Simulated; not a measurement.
Computed results, one entry a study.

### Rb3P11 (Pbcn): relaxation for a chemical potential

The cell holds 56 atoms: 12 Rb and 44 P. Cell: a = 10.713 Å, b = 14.461 Å, c = 10.541 Å, α = 90.0°, β = 90.0°, γ = 90.0°.

* method: plane-wave PAW DFT, PBEsol; relaxation of a reference phase for chemical potentials; PAW set soft_1
* program: unnamed code
* settings: cutoff 420 eV, 3×2×3 k-mesh, smearing width 0.01 eV, PAW set soft 1
* cost: 1 run, 24 min in all on 4 threads of Arm Neoverse N1, shared host (the runs of this entry)
* notes: The program’s warnings: slots ram shed.
* formation energy from Rb (bcc) and P (black phosphorus): -0.308 eV/atom
* volume per atom, start and end: 30.34 and 29.16 Å³
* cell vectors at the end, lengths: 10.713, 14.461, 10.541 Å

The cell shrank by 3.9 % in volume. From the first step to the last the energy fell by 0.109 eV, across changes of basis, and the largest move was 0.12 Å (P21 and 7 other atoms alike).

[Hosts, paths, dates, database ids (printed as entryN), source tags and the programs' standing remarks are cut or masked in the printed files.]
